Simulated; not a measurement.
# Platinum: rise of the model transition temperature from the spread of electron–phonon coupling

## Problem

Electrons on different parts of the Fermi surface of face-centred cubic platinum couple to the phonons with different strength. An isotropic calculation of a superconducting transition replaces them all by one average, which is much cheaper. How much transition temperature does the average lose?

This is a question about a phonon-only model. Bulk platinum is not known to superconduct, and the Coulomb pseudopotential μ∗ is chosen, so every T_c below is a model value. The starting structure of one or more of the runs came from the Crystallography Open Database.

| quantity | symbol | value | unit | origin |
| --- | --- | --- | --- | --- |
| mean coupling constant | λ | 0.5591 | – | computed [1] |
| Coulomb pseudopotential | μ^* | 0.13 | – | chosen condition |
| transition temperature from the isotropic Eliashberg equations | T_c^iso | 1.17 | K | computed [1] |
| meshes of the full calculation: k mesh of the density; phonon wavevectors solved; fine mesh of the Fermi-surface sums (the scattering mesh) | meshes | 18×18×18; 6×6×6; 24×24×24 | – | computed [1] |
| λ on a scattering mesh of half the divisions, relative to the full mesh | δλ | 1.4 | % | computed [1] |
| density of states on that coarser mesh, relative to the full mesh | δN | 55 | % | computed [1] |
| volume per atom of the cell used | V_calc | 15.65 | Å³ | computed [1] |
| volume per atom of the measured cell | V_exp | 15.08 | Å³ | cell of a diffraction study, from a crystallographic database (temperature not stated) |

[1] Computed: unnamed code, DFT PBE, scalar-relativistic, plane waves, PAW.

The coupling λ_k of the states at the Fermi level is distributed as follows.

distribution of the coupling over the Fermi-level states, in bins (computed: unnamed code, DFT PBE, scalar-relativistic, plane waves, PAW):

| λ_k | share of states |
| --- | --- |
| 0.460 | 0.550 |
| 0.662 | 0.404 |
| 0.829 | 0.0460 |

(a) Reduce the gap equation for a separable coupling to two unknowns, and find the ratio of the transition temperatures with and without spread.

(b) Evaluate the pairing strength with the spread.

(c) Evaluate it without the spread, and find T_c.

(d) Compare with a solution that keeps the full coupling between states. What does the difference say about the separable form?

## A gap equation with two unknowns

Let ⟨…⟩ be the average over the Fermi surface. The separable form assumes

λ(k, k′) = λ(1 + a_k)(1 + a_k′), with ⟨a⟩ = 0.

A state then has the total coupling λ_k = λ(1 + a_k) and the mass factor Z_k = 1 + λ_k. The second approximation is that attraction and repulsion are constant up to one common cut-off ω_c, here in kelvin. Near T_c the gap is small and its equation linear:

Z_k Δ_k = L ⟨[λ(k, k′) − μ∗] Δ_k′⟩, L = ln(1.13 ω_c/T_c).

The right side contains only A = ⟨(1 + a)Δ⟩ and B = ⟨Δ⟩. Dividing by Z_k and averaging, with m_n = ⟨(1 + a)ⁿ/Z⟩, gives

A = L(λm₂A − μ∗m₁B)

B = L(λm₁A − μ∗m₀B)

Hence 1/L is the larger eigenvalue Λ of the matrix with trace t and determinant d:

t = λm₂ − μ∗m₀

d = λμ∗(m₁² − m₀m₂)

Λ = t/2 + √(t²/4 − d)

Since T_c = 1.13 ω_c exp(−1/Λ), the cut-off cancels in the ratio:

T_c/T_c^iso = exp(1/Λ₀ − 1/Λ),

where Λ₀ = (λ − μ∗)/(1 + λ) is the value without spread. A constant gap is a trial function for the largest eigenvalue and gives just Λ₀, so in this model the spread can only raise T_c.

## Pairing strength with the spread

Each moment is a sum over the three bins of share × (λ_k/λ)ⁿ/(1 + λ_k):

m₀ = 0.64494, m₁ = 0.63505, m₂ = 0.65109

The trace and determinant, all dimensionless, are

t = 0.5591 × 0.65109 − 0.1300 × 0.64494 = 0.28018

d = 0.5591 × 0.1300 × (0.63505² − 0.64494 × 0.65109) = 0.07268 × (−0.01663) = −0.00121

and the larger eigenvalue is

Λ = 0.28018/2 + √(0.28018²/4 + 0.00121) = 0.14009 + √0.02084 = 0.2844

## The isotropic value and the transition temperature

The mean of the binned table, the sum of share × λ_k, is λ̄ = 0.55858, slightly below λ. If every state had this coupling, 1 + a would be λ̄/λ, the determinant would vanish and the trace would give

Λ₀ = (λ̄²/λ − μ∗)/(1 + λ̄) = (0.5581 − 0.1300)/(1 + 0.55858) = 0.2746

Using λ̄ here keeps the binning error of the mean out of the ratio. This matters because a small change of Λ changes ln T_c by that change divided by Λ², a factor of about 13.

T_c/T_c^iso = exp(1/0.2746 − 1/0.2844) = 1.134

T_c = 1.17 K × 1.134 = 1.33 K

The separable model therefore gives a rise of about 13 per cent, or 0.16 K.

## Comparison with the full coupling

The reference solves the anisotropic Eliashberg equations with the full kernel, from the same first-principles run.

| quantity | estimate | reference | unit | estimate less reference |
| --- | --- | --- | --- | --- |
| transition temperature with anisotropy | 1.33 | 1.50 (a) | K | −0.170 (−11.3 %) |
| enhancement over the isotropic value | 1.134 | 1.282 (a) | – | −0.148 (−11.5 %) |

(a) Full calculation, as in [1].

The two rows are one test, because the isotropic temperature is taken from that run. The miss of about 11 per cent in T_c also flatters the model: the full solution rises by 0.33 K, so the estimate finds only about half of the effect asked for. Three causes could act in the right direction.

**The single cut-off (argued).** With Λ₀ = 0.2746, an isotropic T_c of 1.17 K requires ω_c of only about 40 K, whereas the logarithmic mean phonon energy of this run, weighted by the coupling, corresponds to roughly 110 K. With ω_c = 100 K, L is about 4.6 and the effective Λ about 0.22. For the same Λ − Λ₀, the logarithm of the enhancement grows by a factor of about 1.6, and the rise becomes some 22 per cent. This is a generous estimate, since part of the discrepancy may belong to the prefactor, which cancels.

**The binning (confirmed by the run).** Because ⟨a⟩ = 0, the terms linear in a average out of the moments, and the rise begins with ⟨a²⟩. The binned couplings have a mean square deviation of about 0.013. Evenly filled bins about 0.2 wide would add 0.2²/12, or about 0.003. Alone, this would lift the rise from 13 to about 17 per cent. The run's finer distribution, not printed here, gives the same rise of about 17 per cent in the separable formula.

**The form of the kernel (conjectured).** The distribution of λ_k fixes only the total coupling of each state, not its partners. If groups of states scatter mainly within themselves, the strongly coupled group keeps a larger gap, and T_c rises further than a separable kernel allows.

The first two causes together could account for most of the miss. The comparison is thus compatible with structure beyond the separable form, but does not establish it.

## How far the result can be trusted

The Fermi-surface sampling is the weakest input. Halving the mesh divisions changes λ by only 1.4 %, but the density of states by 55 %, and the run's own strict test marks λ as not yet converged. The anisotropic transition temperature of the full solution moves by roughly 80 per cent in the same test. The steadiness of λ therefore vouches neither for its distribution nor for the kernel, and both the estimated and the full enhancement hold for this mesh only, not as settled values for platinum. Because the full solution uses every element of the kernel and the separable model only its sums, sampling errors may also contribute to the miss. A spread wrong by a tenth changes the rise by about a fifth.

The choice of μ∗ matters too: lowering it from 0.13 to 0.10 reduces the rise to about 10 per cent.

Other limits are shared by estimate and reference, so they do not explain the miss. Spin–orbit coupling, which reshapes the Fermi surface of so heavy an element, is left out. The cell is 0.57 Å³ per atom larger than the measured one, which tends to soften the phonons and raise λ. Spin fluctuations, which oppose this kind of pairing in a metal with platinum's enhanced magnetic susceptibility, are not treated explicitly.

Even within the model, the gain belongs to a very clean crystal. Impurity scattering at a rate above k_BT_c/ħ, an energy of only about 0.1 meV, averages the gap over the Fermi surface and removes this gain in T_c.

## A neighbouring quantity: the gap on each state

The same equation gives the shape of the gap over the Fermi surface just below T_c. In the separable model Δ_k is proportional to (λ_kA − μ∗B)/(1 + λ_k). It depends on the state only through λ_k, so two states with equal total coupling must have equal gaps. Plotting the gaps of the full solution against λ_k would test this directly: a single curve of this shape would support the separable form and shift suspicion to the cut-off and the bins, while another shape, or a wide scatter at fixed λ_k, would point to structure in the kernel that the separable form misses. In the full solution near T_c, the gaps of all but the lowest and highest few per cent of states span a factor of about two, close to what the separable form gives for the run's finer distribution. The overall spread of the gaps thus shows no strong departure from the separable form, though it does not exclude scatter at fixed λ_k.

Wall times in the study that this comes from, which may hold more runs than are used here (PBE, Pt, 1 atom, cutoff 420 eV), all on 4 threads of Intel Xeon Platinum 8375C at 2.90GHz (Ice Lake), shared host:

| run | k-mesh | q-mesh | dense mesh | wall time |
| --- | --- | --- | --- | --- |
| cell relaxation | 12×12×12 | – | – | 2.2 s |
| DFPT phonons and electron-phonon coupling | 18×18×18 | 6×6×6 | 24×24×24 | 23 min |
